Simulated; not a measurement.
# How C (Diamond, Fd-3m) expands on warming, part 2 of 4

Aim: the lattice, expansion, heat capacity and bulk modulus of C (Diamond) as it warms.

What experiment has found for this phase:
- volume expansion coefficient 3.5 1e-6/K and bulk modulus 442 GPa near room temperature (given in “High-Throughput Prediction of Finite-Temperature Properties using the Quasi-Harmonic Approximation”, 2016, arXiv:1603.06924)

DFT LDA, scalar-relativistic, plane waves, PAW (the session's first sound run).

So far. Step 2 (A first coarse run): The start is under -13 GPa at this level and looks like an insulator or semiconductor on this mesh.

### Step 5. Relaxing to small residual forces and stress

The relaxation is repeated with tighter thresholds on force and stress, since phonons are sensitive to what is left; a change of mesh or smearing in the input moves the cell too.

File input.yaml:

```yaml
crystal:
  lattice:
    - [0.0, 1.7658688076, 1.7658688076]
    - [1.7658688076, 0.0, 1.7658688076]
    - [1.7658688076, 1.7658688076, 0.0]
  atoms:
    - { symbol: C, position: [0.0, 0.0, 0.0] }
    - { symbol: C, position: [0.25, 0.25, 0.25] }
kpoints:
  mp_grid: { grid: [12, 12, 12] }
hamiltonian:
  xc: lda
scf:
  occupations: { method: fixed }
  lower_state_search: "off"
output:
  forces: true
  stress: true
  eigenvalues: true
relax:
  adjacent_minimum: "off"
  f_tol: 0.001
  max_steps: 60
  cell: { stress_tol: 0.01 }
```

The run is started by

```sh
$ dft run input.yaml --threads 8 --pin off --max-ram 16384MiB --backend cpu --events-out ev --progress --plain --runs-dir out
```

Numbers of over 12 decimals in the logs are rounded to 6 here.

The program printed:

```text
[...]
Crystal: 2 atoms, lattice volume = 11.013 Å³
Basis set: ecut = 420 eV, 181 PW (Γ)
Bands: 8, of which v1, the nominal top of the filled ones, is band 4 counted from 1 (3 counted from 0)
Symmetry: 48 space group operations
[...]
k-points: 72 of 1728
[...]
P = ⅓ Tr σ = -0.0062 GPa (-0.062 kbar)
--- Band table (eV; the first three rows and the last of 72) ---
[...]
--- Relaxed structure (1 steps of the walk, 1 accepted, 1 SCFs on fresh bases) ---
[...]
cell:  # Å, volume = 11.0130 Å³
    - [0.0, 1.7658688076, 1.7658688076]
    - [1.7658688076, 0.0, 1.7658688076]
    - [1.7658688076, 1.7658688076, 0.0]
  atoms:
    - { symbol: C, position: [0.0, 0.0, 0.0] }
    - { symbol: C, position: [0.250000, 0.250000, 0.250000] }
[key lines of the parts left out:]
SCF converged after 3 iterations
Free energy (F): -485.985221 eV
Fermi energy:    13.602936 eV
```

Elapsed: 0.4 s, on 8 threads of Arm Neoverse V2, shared host; peak memory 0.24 GiB; 1.5 s of CPU time.

Little changed from the start: no atom moved by 0.005 Å and no cell edge by 0.1 %.

This step gave:

```
pressure : -0.006242 GPa
```

The residual pressure is -0.0062 GPa, small enough for phonons.

### Step 6. The quasi-harmonic study, functional LDA, q-mesh 3×3×3

The study relaxes the crystal at several strains, solves the phonons on some of them and minimises the free energy at each temperature (static energy, vibrations, the electrons in a metal, and PV under a set pressure); the q-mesh sets how far the force constants reach.

input.yaml, the sections that differ from step 5:

```yaml
output:
  eigenvalues: true
phonons:
  method: dfpt
  qmesh: [3, 3, 3]
  temperatures: { t_max: 1200.0, t_step: 50 }
  thermal_expansion: {}
# crystal, kpoints, hamiltonian, scf: as in step 5
# relax: removed
```

The program printed:

```text
[...]
Crystal: 2 atoms, lattice volume = 11.013 Å³
Basis set: ecut = 487.2 eV, 283 PW (Γ), exchange–correlation on 36×36×36 points (8 copies of the dense FFT grid, shifted against one another)
Bands: 8, of which v1, the nominal top of the filled ones, is band 4 counted from 1 (3 counted from 0)
Symmetry: 48 space group operations
[...]
k-points: 72 of 1728
[...]
SCF iter   1: F=—  HF=-485.994416 eV  |F-HF|=—  |Δ(HF+E_count)|=         —  Δρ=7.97e-3  dr2=2.44e-3  ethr=1.77e-3  ⟨swp⟩=3.9  Hψ=3438  notcnv=0  defer=112
[...]
SCF iter   6: F=-485.993599 eV  HF=-485.993599 eV  |F-HF|=0.00e0  |Δ(HF+E_count)|=   2.07e-9  Δρ=6.13e-7  dr2=7.06e-12  ethr=1.00e-12  ⟨swp⟩=5.8  Hψ=3540  notcnv=0
SCF 1 converged in 6 iterations: F = -485.993599 eV  dr2 = 7.06e-12
[...]
relax step   1: F+E_penalty+E_count = -485.99359877 eV  Δ(F+E_penalty+E_count) = +0.000e0 eV  max|allowed force component| = 3.701e-17 eV/Å  Δτ_max = 0.0000 Å  (6 SCF iters, accepted)
SCF converged after 6 iterations
Free energy (F): -485.993599 eV
[...]
Internal energy: -485.993599 eV  (E = F + TS)
E sigma→0 (E₀):  -485.993599 eV
Fermi energy:    13.595752 eV
[...]
--- Stress (GPa, compression-positive) ---
        0.073755      -0.000000      -0.000000
        0.000000       0.073755      -0.000000
       -0.000000      -0.000000       0.073755
  P = ⅓ Tr σ = 0.0738 GPa (0.738 kbar)
--- Band table (eV; the first three rows and the last of 72) ---
[...]
── thermal expansion: 3 new cells, 3 in all ──
thermal expansion: relaxation of cell 2
thermal expansion: relaxation of cell 3
── thermal expansion: 2 new cells, 5 in all ──
thermal expansion: relaxation of cell 4
thermal expansion: phonons of cell 4
thermal expansion: relaxation of cell 5
thermal expansion: phonons of cell 5
── thermal expansion: 5 new cells, 10 in all ──
thermal expansion: relaxation of cell 6
thermal expansion: relaxation of cell 7
thermal expansion: relaxation of cell 8
thermal expansion: relaxation of cell 9
thermal expansion: relaxation of cell 10
thermal expansion: phonons of cell 6
thermal expansion: phonons of cell 7
--- Relaxed structure (1 steps of the walk, 1 accepted, 0 SCFs on fresh bases) ---
  F+E_penalty+E_count = -485.99359877 eV   max|allowed force component| = 3.701e-17 eV/Å
  atoms:
    - { symbol: C, position: [0.0, 0.0, 0.0] }
    - { symbol: C, position: [0.250000, 0.250000, 0.250000] }
--- Thermal expansion: 10 cells in 3 rounds, 0 GPa ---
  no lower state was looked for at cell 4: scf.lower_state_search: off
  without vibrations: a 2.49744, b 2.49744, c 2.49744 Å, V 11.0147 Å³, B 467.54 GPa
  at 0 K: a 2.50671, b 2.50671, c 2.50671 Å, V 11.1378 Å³, B 456.30 GPa
  zero-point expansion: a +0.371, b +0.371, c +0.371, V +1.118 %
      T/K        a/Å        b/Å        c/Å       V/Å³ | expansion of a, b, c, V (1e-6/K)   | that of V in the mean from 25 °C | C_P, C_V (J/mol K of the cell) | B_T, B_S (GPa)
     0.00    2.50671    2.50671    2.50671    11.1378 |    0.00    0.00    0.00    0.00 |    0.79 |     0.000     0.000 |   456.30   456.30
   150.00    2.50672    2.50672    2.50672    11.1379 |    0.13    0.13    0.13    0.39 |    1.50 |     2.071     2.071 |   456.26   456.28
   298.15    2.50691    2.50691    2.50691    11.1404 |    1.00    1.00    1.00    3.00 |       - |    12.392    12.384 |   455.57   455.87
   400.00    2.50727    2.50727    2.50727    11.1452 |    1.81    1.81    1.81    5.44 |    4.23 |    20.561    20.525 |   454.41   455.21
   550.00    2.50815    2.50815    2.50815    11.1569 |    2.80    2.80    2.80    8.40 |    5.89 |    29.898    29.780 |   451.98   453.77
   700.00    2.50934    2.50934    2.50934    11.1728 |    3.47    3.47    3.47   10.41 |    7.23 |    36.009    35.780 |   449.08   451.96
   850.00    2.51073    2.51073    2.51073    11.1915 |    3.92    3.92    3.92   11.76 |    8.30 |    39.978    39.625 |   445.93   449.91
  1000.00    2.51227    2.51227    2.51227    11.2120 |    4.23    4.23    4.23   12.70 |    9.16 |    42.643    42.161 |   442.64   447.70
  1150.00    2.51391    2.51391    2.51391    11.2340 |    4.46    4.46    4.46   13.38 |    9.87 |    44.507    43.895 |   439.26   445.38
  1200.00    2.51448    2.51448    2.51448    11.2416 |    4.52    4.52    4.52   13.57 |   10.07 |    45.006    44.350 |   438.12   444.59
  the static fit leaves 0.004 meV an atom of the energies and, of the stresses, 0.003 GPa of each cell's largest along a strain (root mean squares over the cells), whose Pulay part it has at -0.101 GPa
  vibrations' free energy: its fit passes through its cells
  the electrons' free energy at temperature is not in it: every band gap is over 1.24 eV
  free energies summed between the sampled wave vectors
  estimated error of the fitted expansion in any direction: up to 0.024e-6/K, at 1200 K, with few degrees of freedom (an estimate, not a bound: it was exceeded on models of known expansion)
  by sums over the sampled wave vectors an expansion of the volume parts by up to 0.44e-6/K
  by a static energy of one degree less an expansion of the volume parts by up to 0.00e-6/K
  the FFT grids of the static calculations differ: 18 × 18 × 18, 20 × 20 × 20
  band gaps on the cells' k-points are 4.099 to 4.280 eV
```

Wall time 23 s (8 threads); peak memory 0.52 GiB; 2.2 min of CPU time.

Numbers from this step:

```yaml
pressure: 0.07376 GPa
gap_on_the_k_mesh: 4.205 eV
volume_expansion_coefficient_at_298_k: 3.001 1e-6/K
c_p_at_298_k: 6.196 J/mol-atom/K
entropy_at_298_k: 2.422 J/mol-atom/K
isothermal_bulk_modulus_at_298_k: 455.6 GPa
grueneisen_parameter_at_298_k: 0.7408
volume_at_298_k: 5.570 Å³/atom
principal_linear_expansion_coefficients_at_298_k: 1, 1, 1 1e-6/K
```

Strained cells of the study; zero-point energy where phonons were solved; the pressures are stresses at a fixed cutoff and can carry an offset from the finite basis. Expansion cells, by row:

| cell | \|a\| (Å) | \|b\| (Å) | \|c\| (Å) | V (Å³/atom) | E - E_lowest (meV/atom) | pressure, compression positive (GPa) | gap (eV) | zero-point energy (meV/atom) |
| --- | --- | --- | --- | --- | --- | --- | --- | --- |
| 1 | 2.497 | 2.497 | 2.497 | 5.506 | 0.003 | -0.028 | 4.205 | - |
| 2 | 2.517 | 2.517 | 2.517 | 5.64 | 4.485 | -10.73 | 4.145 | - |
| 3 | 2.478 | 2.478 | 2.478 | 5.376 | 4.719 | 11.65 | 4.265 | - |
| 4 | 2.498 | 2.498 | 2.498 | 5.508 | 0 | -0.17 | 4.204 | 183.7 |
| 5 | 2.51 | 2.51 | 2.51 | 5.591 | 1.828 | -6.974 | 4.166 | 181 |
| 6 | 2.505 | 2.505 | 2.505 | 5.56 | 0.735 | -4.481 | 4.18 | 182 |
| 7 | 2.521 | 2.521 | 2.521 | 5.665 | 6.341 | -12.66 | 4.133 | 178.7 |
| 8 | 2.473 | 2.473 | 2.473 | 5.346 | 7.245 | 14.59 | 4.28 | - |
| 9 | 2.485 | 2.485 | 2.485 | 5.426 | 1.791 | 7.007 | 4.242 | - |
| 10 | 2.533 | 2.533 | 2.533 | 5.746 | 14.1 | -18.43 | 4.099 | - |

Quasi-harmonic; a, b, c are the run's own cell vectors. Expansion, by row:

| T (K) | a (Å) | b (Å) | c (Å) | alpha (deg) | beta (deg) | gamma (deg) | cell volume (Å³/cell) | alpha_a (1e-6/K) | alpha_b (1e-6/K) | alpha_c (1e-6/K) | alpha_V (1e-6/K) | C_P (J/mol-atom/K) | C_V (J/mol-atom/K) | S (J/mol-atom/K) | B_T (GPa) | B_S (GPa) | Grueneisen | extrapolation | fit error (1e-6/K) |
| --- | --- | --- | --- | --- | --- | --- | --- | --- | --- | --- | --- | --- | --- | --- | --- | --- | --- | --- | --- |
| 0 | 2.507 | 2.507 | 2.507 | 60 | 60 | 60 | 11.14 | 0 | 0 | 0 | 0 | 0 | 0 | 0 | 456.3 | 456.3 | - | 0 | 0 |
| 50 | 2.507 | 2.507 | 2.507 | 60 | 60 | 60 | 11.14 | 0 | 0 | 0 | 0.01 | 0.027 | 0.027 | 0.008 | 456.3 | 456.3 | 0.582 | 0 | 0 |
| 100 | 2.507 | 2.507 | 2.507 | 60 | 60 | 60 | 11.14 | 0.03 | 0.03 | 0.03 | 0.1 | 0.267 | 0.267 | 0.079 | 456.3 | 456.3 | 0.565 | 0 | 0 |
| 150 | 2.507 | 2.507 | 2.507 | 60 | 60 | 60 | 11.14 | 0.13 | 0.13 | 0.13 | 0.39 | 1.035 | 1.035 | 0.312 | 456.3 | 456.3 | 0.578 | 0 | 0 |
| 200 | 2.507 | 2.507 | 2.507 | 60 | 60 | 60 | 11.14 | 0.33 | 0.33 | 0.33 | 0.99 | 2.407 | 2.407 | 0.784 | 456.1 | 456.2 | 0.632 | 0 | 0 |
| 250 | 2.507 | 2.507 | 2.507 | 60 | 60 | 60 | 11.14 | 0.64 | 0.64 | 0.64 | 1.91 | 4.229 | 4.227 | 1.511 | 455.9 | 456.1 | 0.692 | 0 | 0 |
| 298.1 | 2.507 | 2.507 | 2.507 | 60 | 60 | 60 | 11.14 | 1 | 1 | 1 | 3 | 6.196 | 6.192 | 2.422 | 455.6 | 455.9 | 0.741 | 0 | 0 |
| 300 | 2.507 | 2.507 | 2.507 | 60 | 60 | 60 | 11.14 | 1.02 | 1.02 | 1.02 | 3.05 | 6.273 | 6.269 | 2.461 | 455.6 | 455.9 | 0.742 | 0 | 0 |
| 350 | 2.507 | 2.507 | 2.507 | 60 | 60 | 60 | 11.14 | 1.42 | 1.42 | 1.42 | 4.26 | 8.335 | 8.326 | 3.583 | 455.1 | 455.6 | 0.78 | 0 | 0 |
| 400 | 2.507 | 2.507 | 2.507 | 60 | 60 | 60 | 11.15 | 1.81 | 1.81 | 1.81 | 5.44 | 10.28 | 10.26 | 4.825 | 454.4 | 455.2 | 0.808 | 0 | 0 |
| 450 | 2.508 | 2.508 | 2.508 | 60 | 60 | 60 | 11.15 | 2.18 | 2.18 | 2.18 | 6.54 | 12.04 | 12.01 | 6.14 | 453.7 | 454.8 | 0.829 | 0 | 0.01 |
| 500 | 2.508 | 2.508 | 2.508 | 60 | 60 | 60 | 11.15 | 2.51 | 2.51 | 2.51 | 7.53 | 13.6 | 13.55 | 7.491 | 452.9 | 454.3 | 0.844 | 0 | 0.01 |
| 550 | 2.508 | 2.508 | 2.508 | 60 | 60 | 60 | 11.16 | 2.8 | 2.8 | 2.8 | 8.4 | 14.95 | 14.89 | 8.851 | 452 | 453.8 | 0.856 | 0 | 0.01 |
| 600 | 2.509 | 2.509 | 2.509 | 60 | 60 | 60 | 11.16 | 3.05 | 3.05 | 3.05 | 9.16 | 16.12 | 16.04 | 10.2 | 451.1 | 453.2 | 0.866 | 0 | 0.01 |
| 650 | 2.509 | 2.509 | 2.509 | 60 | 60 | 60 | 11.17 | 3.28 | 3.28 | 3.28 | 9.83 | 17.13 | 17.04 | 11.54 | 450.1 | 452.6 | 0.873 | 0 | 0.01 |
| 700 | 2.509 | 2.509 | 2.509 | 60 | 60 | 60 | 11.17 | 3.47 | 3.47 | 3.47 | 10.41 | 18 | 17.89 | 12.84 | 449.1 | 452 | 0.879 | 0 | 0 |
| 750 | 2.51 | 2.51 | 2.51 | 60 | 60 | 60 | 11.18 | 3.64 | 3.64 | 3.64 | 10.92 | 18.76 | 18.63 | 14.11 | 448.1 | 451.3 | 0.884 | 0 | 0 |
| 800 | 2.51 | 2.51 | 2.51 | 60 | 60 | 60 | 11.19 | 3.79 | 3.79 | 3.79 | 11.37 | 19.42 | 19.26 | 15.34 | 447 | 450.6 | 0.889 | 0 | 0 |
| 850 | 2.511 | 2.511 | 2.511 | 60 | 60 | 60 | 11.19 | 3.92 | 3.92 | 3.92 | 11.76 | 19.99 | 19.81 | 16.53 | 445.9 | 449.9 | 0.892 | 0 | 0 |
| 900 | 2.511 | 2.511 | 2.511 | 60 | 60 | 60 | 11.2 | 4.04 | 4.04 | 4.04 | 12.11 | 20.49 | 20.29 | 17.69 | 444.8 | 449.2 | 0.895 | 0 | 0 |
| 950 | 2.512 | 2.512 | 2.512 | 60 | 60 | 60 | 11.21 | 4.14 | 4.14 | 4.14 | 12.42 | 20.93 | 20.71 | 18.81 | 443.8 | 448.4 | 0.898 | 0 | 0.01 |
| 1000 | 2.512 | 2.512 | 2.512 | 60 | 60 | 60 | 11.21 | 4.23 | 4.23 | 4.23 | 12.7 | 21.32 | 21.08 | 19.89 | 442.6 | 447.7 | 0.9 | 0 | 0.01 |
| 1050 | 2.513 | 2.513 | 2.513 | 60 | 60 | 60 | 11.22 | 4.32 | 4.32 | 4.32 | 12.95 | 21.67 | 21.41 | 20.94 | 441.5 | 446.9 | 0.902 | 0 | 0.01 |
| 1100 | 2.513 | 2.513 | 2.513 | 60 | 60 | 60 | 11.23 | 4.39 | 4.39 | 4.39 | 13.18 | 21.98 | 21.69 | 21.96 | 440.4 | 446.2 | 0.904 | 0 | 0.02 |
| 1150 | 2.514 | 2.514 | 2.514 | 60 | 60 | 60 | 11.23 | 4.46 | 4.46 | 4.46 | 13.38 | 22.25 | 21.95 | 22.94 | 439.3 | 445.4 | 0.906 | 0 | 0.02 |
| 1200 | 2.514 | 2.514 | 2.514 | 60 | 60 | 60 | 11.24 | 4.52 | 4.52 | 4.52 | 13.57 | 22.5 | 22.18 | 23.89 | 438.1 | 444.6 | 0.908 | 0 | 0.02 |

Expansion coefficient against temperature; values in 1e-6/K:

| temperature (K) | volume | principal 1 |
| --- | --- | --- |
| 0 | 0 | 0 |
| 50 | 0.01 | 0 |
| 100 | 0.1 | 0.03 |
| 150 | 0.39 | 0.13 |
| 200 | 0.99 | 0.33 |
| 250 | 1.91 | 0.64 |
| 298 | 3 | 1 |
| 300 | 3.05 | 1.02 |
| 350 | 4.26 | 1.42 |
| 400 | 5.44 | 1.81 |
| 450 | 6.54 | 2.18 |
| 500 | 7.53 | 2.51 |
| 550 | 8.4 | 2.8 |
| 600 | 9.16 | 3.05 |
| 650 | 9.83 | 3.28 |
| 700 | 10.4 | 3.47 |
| 750 | 10.9 | 3.64 |
| 800 | 11.4 | 3.79 |
| 850 | 11.8 | 3.92 |
| 900 | 12.1 | 4.04 |
| 950 | 12.4 | 4.14 |
| 1000 | 12.7 | 4.23 |
| 1050 | 12.9 | 4.32 |
| 1100 | 13.2 | 4.39 |
| 1150 | 13.4 | 4.46 |
| 1200 | 13.6 | 4.52 |

At 298 K the volume expansion is 3.00 × 10⁻⁶/K and B_T is 456 GPa. The q-mesh is coarse, so this is a first estimate. The program raised the cutoff to 487.2 eV by itself: with no cutoff typed, the study takes about 1.16 times the default for its relaxations and scales it with the volume for the phonons.

(Part 2 of 4 ends here.)

[Logs are printed without paths, hosts, clocks, repeated set-up lines and the standing remarks that a program may print on its own settings, such as how far it seeks lower states.]

[Hosts, paths, dates, database ids (printed as entryN), source tags and the programs' standing remarks are cut or masked in the printed files.]

[A step with changed settings may run another functional than the one named; its input shows which.]
